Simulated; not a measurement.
# Heat carried by phonons in TePb (Fm-3m)

How well does the lattice of TePb conduct heat?

Measurements to reproduce:
- thermal conductivity 2.4 W/m/K near room temperature (given in “Ultralow thermal conductivity from transverse acoustic phonon suppression in distorted crystalline \alpha-MgAgSb”, 2020, arxiv:2001.07070)
- thermal conductivity 2.4 W/m/K near room temperature (given in “Ultralow thermal conductivity from transverse acoustic phonon suppression in distorted crystalline α-MgAgSb”, 2020, pmc:7029039)

Method: DFT LDA, scalar-relativistic, plane waves, PAW, in the first sound run; inputs show where later runs differ.

This is a report of a sequence of runs, with most program output left out.

## 1. Set-up

The structure is cubic, space group Fm-3m (No. 225). The conventional cell has a = 6.462 Å, b = 6.462 Å, c = 6.462 Å, α = 90.00°, β = 90.00°, γ = 90.00°. Nearest to Te lie 6 Pb at 3.23 Å. Nearest to Pb lie 6 Te at 3.23 Å. Farther neighbours and most contacts between anions are not listed.

## 2. Probe on a coarse mesh

Before spending time, one coarse run tells the gap and the pressure of the starting cell.

Input file input.yaml:

```yaml
crystal:
  lattice:
    - [0.0, 3.231, 3.231]
    - [3.231, 0.0, 3.231]
    - [3.231, 3.231, 0.0]
  atoms:
    - { symbol: Te, position: [0.5, 0.5, 0.5] }
    - { symbol: Pb, position: [0.0, 0.0, 0.0] }
kpoints:
  mp_grid: { grid: [6, 6, 6] }
hamiltonian:
  xc: lda
scf:
  occupations: { method: gaussian, width: 0.1 }
output:
  forces: true
  stress: true
  eigenvalues: true
```

On the command line:

```console
> dft run input.yaml --threads 4 --pin off --max-ram 16384MiB --backend cpu --events-out ev --progress --plain --runs-dir out
```

Elapsed: 1.1 s, on 4 threads of Arm Neoverse V1, shared host; peak memory 0.33 GiB; 2.2 s of CPU time.

This step gave:

* pressure: -1.704 GPa
* volume per atom: 33.73 Å³
* gap on the k-mesh: 0.6505 eV

The start is under -1.7 GPa at this level and looks like an insulator or semiconductor on this mesh.

## 3. Finding the static equilibrium

Phonons are second derivatives about a minimum, so cell and atoms are relaxed first, inside the symmetry of the start.

input.yaml, the sections that differ from step 2:

```yaml
kpoints:
  mp_grid: { grid: [8, 8, 8] }
scf:
  occupations: { method: gaussian, width: 0.02 }
output:
  forces: true
  stress: true
  eigenvalues: true
  write_density: true
  write_potential: true
  elf: true
  volumetric_format: npy
relax:
  adjacent_minimum: "off"
  f_tol: 0.005
  max_steps: 80
  cell: { stress_tol: 0.05 }
# crystal, hamiltonian: as in step 2
```

It took 3.1 s on 4 threads; peak memory 0.38 GiB.

The steps of the relaxation:

| step | energy less that of the first step (eV) | largest force component (eV/Å) | pressure (GPa) | volume (Å³) |
| --- | --- | --- | --- | --- |
| 1 | 0.0000 | 0.0000 | -1.71 | 67.46 |
| 2 | -0.0127 | 0.0000 | 0.68 | 64.07 |
| 3 | -0.0143 | 0.0000 | -0.05 | 65.00 |
| 4* | -0.0139 | 0.0000 | -0.05 | 65.00 |

Relaxation steps marked * repeat the geometry before them on a plane-wave basis chosen anew for their cell, so energy and pressure can jump there.

Forces are held to the 48 operations that the run works with; a distortion that breaks them can't arise in this run.

| conventional cell, symmetrised | before | after | change |
| --- | --- | --- | --- |
| a (Å) | 6.462 | 6.382 | -1.2 % |
| b (Å) | 6.462 | 6.382 | -1.2 % |
| c (Å) | 6.462 | 6.382 | -1.2 % |
| volume (Å³/atom) | 33.73 | 32.50 | -3.6 % |

Final coordinates:

```xyz
2
Lattice="0.0000 3.1912 3.1912 3.1912 0.0000 3.1912 3.1912 3.1912 0.0000" Properties=species:S:1:pos:R:3 pbc="T T T"
Te    3.1912    3.1912    3.1912
Pb    0.0000    0.0000    0.0000
```

Numbers from this step:

```yaml
pressure: -0.04827 GPa
gap_on_the_k_mesh: 0.5721 eV
volume_per_atom: 32.50 Å³
```

ELF in the ac plane of the conventional cell at fractional y = 0.000, with atoms of Te and Pb within 0.2 Å of it. It is the smooth field of the valence electrons, not physical close to the nuclei.

Ten even steps from '0' (0.01) to '9' (0.62), each cell a mean:
```
026559851027974641
456448975468963564
654326998899842456
443113689987411234
765211245543211467
999621345543224899
789953466665337987
248964552146448962
027974640016559840
027974641026559851
468963564456448975
899842456654326998
987411234443113689
543211467765211245
543224899999621345
665337987789953466
146448962248964552
016559840027974640
```
Columns run along a (6.4 Å), rows up along c (6.4 Å), edges of the conventional cell, whose origin can differ from the input's. Atoms in or near the plane, at fractional coordinates: Te at (0.50, 0.00), Te at (0.00, 0.50), Pb at (0.00, 0.00), Pb at (0.50, 0.50).

Electrostatic potential energy in the ac plane of the conventional cell at fractional y = 0.000, with atoms of Te and Pb within 0.2 Å of it. With pseudopotentials it is smooth inside the atoms' cores, unlike the true potential.

Ten even steps from '_' (-32 eV) to '@' (34 eV), each cell a mean:
```
..__..++**++==++@@@@##--++**++--__..
____--++****++--++**====++****==..__
::==++********++==--==++********==--
++**************++++**************++
************************************
++++**********++++==++**********++++
----==******++--..__::==******++==--
%%++--++****==________::++****====##
@@%%--++**++::__..::____==**++--**@@
@@##--++**++--__....__..++**++==++@@
**====++****==..______--++****++--++
--==++********==--::==++********++==
++**************++++**************++
************************************
==++**********++++++++**********++++
__::==******++==------==******++--..
____::++****====##%%++--++****==____
::____==**++--**@@@@%%--++**++::__..
```
Columns run along a (6.4 Å; values clipped at the 3rd and 97th percentile), rows up along c (6.4 Å), edges of the conventional cell, whose origin can differ from the input's. Atoms in or near the plane, at fractional coordinates: Te at (0.50, 0.00), Te at (0.00, 0.50), Pb at (0.00, 0.00), Pb at (0.50, 0.50).

Valence density in the ac plane of the conventional cell at fractional y = 0.000, with atoms of Te and Pb within 0.2 Å of it. It is the smooth field of the valence electrons, not physical close to the nuclei.

Ten steps, logarithmic in the rise over the least value, from '_' (0 e/Å³) to '@' (15 e/Å³), each cell a mean:
```
%%##==::....--**@@@@##==::....--**%%
**++--......::==****++--......::==**
----..______..::------::..____..::--
....__________....::....________....
....__________........__________....
::::..________..::::::..______....::
++--::..____..--==++==::..__..::--==
%%**--::....--++####**==::....--++##
@@%%++::....--**%%%%##++::..::--**@@
@@##==::....--**%%%%##==::....--**@@
**++--......::==****++--......::==**
----::..____..::------..______..::--
::....________........__________....
....__________........__________....
::::..______....::::::..________..::
++==::..__..::--==++--::..____..--==
##**==::....--++##%%**--::....--++##
%%##++::..::--**@@@@%%++::....--**%%
```
Columns run along a (6.4 Å), rows up along c (6.4 Å), edges of the conventional cell, whose origin can differ from the input's. Atoms in or near the plane, at fractional coordinates: Te at (0.50, 0.00), Te at (0.00, 0.50), Pb at (0.00, 0.00), Pb at (0.50, 0.50).

The relaxation ends with a pressure of -0.05 GPa.

## 4. A second relaxation

The relaxation is run once more from where the first one ended, as the script does after a large change of volume or of the gap, with mesh and occupations reviewed.

input.yaml, the sections that differ from step 3:

```yaml
crystal:
  lattice:
    - [0.0, 3.1912201648, 3.1912201648]
    - [3.1912201648, 0.0, 3.1912201648]
    - [3.1912201648, 3.1912201648, 0.0]
  atoms:
    - { symbol: Te, position: [0.5, 0.5, 0.5] }
    - { symbol: Pb, position: [0.0, 0.0, 0.0] }
kpoints:
  mp_grid: { grid: [10, 10, 10] }
# hamiltonian, scf, output, relax: as in step 3
```

Run time: 3.5 s. Hardware: 4 threads; peak memory 0.4 GiB; 12 s of CPU time.

Little changed from the start: no atom moved by 0.005 Å and no cell edge by 0.1 %.

Numbers from this step:

| Property | Result |
| --- | --- |
| pressure | 0.02586 GPa |
| gap on the k-mesh | 0.5684 eV |
| volume per atom | 32.44 Å³ |

Electrostatic potential energy in the ac plane of the conventional cell at fractional y = 0.000, with atoms of Te and Pb within 0.2 Å of it. With pseudopotentials it is smooth inside the atoms' cores, unlike the true potential.

Ten even steps from '0' (-32 eV) to '9' (34 eV), each cell a mean:
```
101565459973565301
003566535644566410
245666654345666643
566666665566666665
666666666666666666
556666655456666655
334666531024666543
853566400002566447
983565201200465369
973565301101565459
644566410003566535
345666643245666654
566666665566666665
666666666666666666
456666655556666655
024666543334666531
002566447853566400
200465369983565201
```
Columns run along a (6.4 Å; values clipped at the 3rd and 97th percentile), rows up along c (6.4 Å), edges of the conventional cell, whose origin can differ from the input's. Atoms in or near the plane, at fractional coordinates: Te at (0.50, 0.00), Te at (0.00, 0.50), Pb at (0.00, 0.00), Pb at (0.50, 0.50).

ELF in the ac plane of the conventional cell at fractional y = 0.000, with atoms of Te and Pb within 0.2 Å of it. It is the smooth field of the valence electrons, not physical close to the nuclei.

Ten even steps from '0' (0.01) to '9' (0.62), each cell a mean:
```
026559851027974641
456448975468963564
654326998899842456
443113689987411234
765211245543211467
999621345543224899
789953466665337987
248964552146448962
027974640016559840
027974641026559851
468963564456448975
899842456654326998
987411234443113689
543211467765211245
543224899999621345
665337987789953466
146448962248964552
016559840027974640
```
Columns run along a (6.4 Å), rows up along c (6.4 Å), edges of the conventional cell, whose origin can differ from the input's. Atoms in or near the plane, at fractional coordinates: Te at (0.50, 0.00), Te at (0.00, 0.50), Pb at (0.00, 0.00), Pb at (0.50, 0.50).

Valence density in the ac plane of the conventional cell at fractional y = 0.000, with atoms of Te and Pb within 0.2 Å of it. It is the smooth field of the valence electrons, not physical close to the nuclei.

Values in e/Å³, 10 rows by 16 columns, each cell a mean:
```
 5  3  1  0  0  0  2  6  8  3  1  0  0  0  2  4
 1  0  0  0  0  0  0  1  1  0  0  0  0  0  0  1
 0  0  0  0  0  0  0  0  0  0  0  0  0  0  0  0
 1  1  0  0  0  0  1  1  1  1  0  0  0  0  1  1
12  5  1  0  0  1  2  6  7  4  1  0  0  0  2  9
 8  3  1  0  0  0  2  4  5  3  1  0  0  0  2  6
 1  0  0  0  0  0  0  1  1  0  0  0  0  0  0  1
 0  0  0  0  0  0  0  0  0  0  0  0  0  0  0  0
 1  1  0  0  0  0  1  1  1  1  0  0  0  0  1  1
 7  4  1  0  0  0  2  9 12  5  1  0  0  1  2  6
```
Columns run along a (6.4 Å), rows up along c (6.4 Å), edges of the conventional cell, whose origin can differ from the input's. Atoms in or near the plane, at fractional coordinates: Te at (0.50, 0.00), Te at (0.00, 0.50), Pb at (0.00, 0.00), Pb at (0.50, 0.50).

## 5. Tight relaxation

The thresholds are tightened for a last relaxation ahead of the phonons, and where mesh or smearing change with them the cell follows.

Input file input.yaml:

```yaml
crystal:
  lattice:
    - [0.0, 3.1893632327, 3.1893632327]
    - [3.1893632327, 0.0, 3.1893632327]
    - [3.1893632327, 3.1893632327, 0.0]
  atoms:
    - { symbol: Te, position: [0.5, 0.5, 0.5] }
    - { symbol: Pb, position: [0.0, 0.0, 0.0] }
kpoints:
  mp_grid: { grid: [10, 10, 10] }
hamiltonian:
  xc: lda
scf:
  occupations: { method: fixed }
output:
  forces: true
  stress: true
  eigenvalues: true
relax:
  adjacent_minimum: "off"
  f_tol: 0.001
  max_steps: 60
  cell: { stress_tol: 0.01 }
```

It took 4.4 s on 4 threads; peak memory 0.4 GiB; 14 s of CPU time.

Little changed from the start: no atom moved by 0.005 Å and no cell edge by 0.1 %.

This step gave:

```
pressure          : 7.57e-5 GPa
gap on the k-mesh : 0.5696 eV
volume per atom   : 32.46 Å³
```

The residual pressure is 7.6e-5 GPa, small enough for phonons.

## 6. Relaxing at another setting

The functional, the potentials or the cutoff change, so the crystal is relaxed again at the new setting.

This step: DFT LDA, spin-orbit coupling, plane waves, PAW.

input.yaml, the sections that differ from step 5:

```yaml
crystal:
  lattice:
    - [0.0, 3.1899254629, 3.1899254629]
    - [3.1899254629, 0.0, 3.1899254629]
    - [3.1899254629, 3.1899254629, 0.0]
  atoms:
    - { symbol: Te, position: [0.5, 0.5, 0.5] }
    - { symbol: Pb, position: [0.0, 0.0, 0.0] }
hamiltonian:
  xc: lda
  pseudopotentials: { kind: paw_fr }
magnetization:
  noncollinear: true
  spin_orbit: true
# kpoints, scf, output, relax: as in step 5
```

Run time: 23 s. Hardware: 4 threads; peak memory 0.67 GiB; 90 s of CPU time.

The steps of the relaxation:

| step | energy less that of the first step (eV) | largest force component (eV/Å) | pressure (GPa) | volume (Å³) |
| --- | --- | --- | --- | --- |
| 1 | 0.0000 | 0.0000 | -0.29 | 64.92 |
| 2 | -0.0004 | 0.0000 | 0.11 | 64.37 |
| 3 | -0.0004 | 0.0000 | 0.00 | 64.52 |
| 4* | -0.0004 | 0.0000 | 0.00 | 64.52 |

Relaxation steps marked * repeat the geometry before them on a plane-wave basis chosen anew for their cell, so energy and pressure can jump there.

The run keeps the 48 symmetry operations that it works with, so distortions that break them were not tested.

| conventional cell, symmetrised | before | after | change |
| --- | --- | --- | --- |
| a (Å) | 6.380 | 6.367 | -0.2 % |
| b (Å) | 6.380 | 6.367 | -0.2 % |
| c (Å) | 6.380 | 6.367 | -0.2 % |
| volume (Å³/atom) | 32.46 | 32.26 | -0.6 % |

Final coordinates:

```cif
data_structure
_symmetry_space_group_name_H-M 'P 1'
_symmetry_Int_Tables_number 1
_cell_length_a 4.5021
_cell_length_b 4.5021
_cell_length_c 4.5021
_cell_angle_alpha 60.000
_cell_angle_beta 60.000
_cell_angle_gamma 60.000
_cell_volume 64.52
loop_
_atom_site_label
_atom_site_type_symbol
_atom_site_fract_x
_atom_site_fract_y
_atom_site_fract_z
_atom_site_occupancy
Te1 Te 0.50000 0.50000 0.50000 1
Pb2 Pb 0.00000 0.00000 0.00000 1
```

Numbers from this step:

```yaml
pressure: -0.001736 GPa
gap_on_the_k_mesh: 0.2213 eV
volume_per_atom: 32.26 Å³
```

The residual pressure is -0.0017 GPa, small enough for phonons.

## 7. A first try at the third-order batch

This batch did not finish: the script that drives the runs cut it off, as soon as it could not fit the time left for it.

Input file input.yaml:

```yaml
crystal:
  lattice:
    - [0.0, 3.1834458436, 3.1834458436]
    - [3.1834458436, 0.0, 3.1834458436]
    - [3.1834458436, 3.1834458436, 0.0]
  atoms:
    - { symbol: Te, position: [0.5, 0.5, 0.5] }
    - { symbol: Pb, position: [0.0, 0.0, 0.0] }
kpoints:
  mp_grid: { grid: [8, 8, 8] }
hamiltonian:
  xc: lda
  pseudopotentials: { kind: paw_fr }
scf:
  occupations: { method: fixed }
output:
  eigenvalues: true
magnetization:
  noncollinear: true
  spin_orbit: true
phonons:
  method: fd
  qmesh: [4, 4, 4]
  temperatures: { t_max: 1000, t_step: 50 }
  qpath:
    path:
      - [[0.0, 0.0, 0.0], [0.5, 0.0, 0.5], [0.625, 0.25, 0.625]]
      - [[0.375, 0.375, 0.75], [0.0, 0.0, 0.0], [0.5, 0.5, 0.5], [0.5, 0.25, 0.75], [0.5, 0.0, 0.5]]
    npoints: 10
  third_order: { supercell: [2, 2, 2], pair_cutoff: 3.333 }
  lattice_thermal_conductivity:
    qmesh: [17, 17, 17]
    temperatures: [100.0, 150.0, 200.0, 300.0, 400.0, 500.0, 600.0, 800.0]
    isotope_mass_variance:
      - { species: Pb, variance: 1.944e-05 }
      - { species: Te, variance: 0.0002839 }
  dielectric: false
```

Elapsed: 82 min, on 4 threads.

The run was cut off at the time limit after its SCF cycle had converged; no result of it is taken.

## 8. What came out

* conductivity: not obtained on sound settings

In words: No conductivity was obtained: the third-order run did not finish in the time allowed.

[Logs are printed without paths, hosts, clocks, repeated set-up lines and the standing remarks that a program may print on its own settings, such as how far it seeks lower states.]

[Hosts, paths, dates, database ids (printed as entryN), source tags and the programs' standing remarks are cut or masked in the printed files.]

[A step with changed settings may run another functional than the one named; its input shows which.]
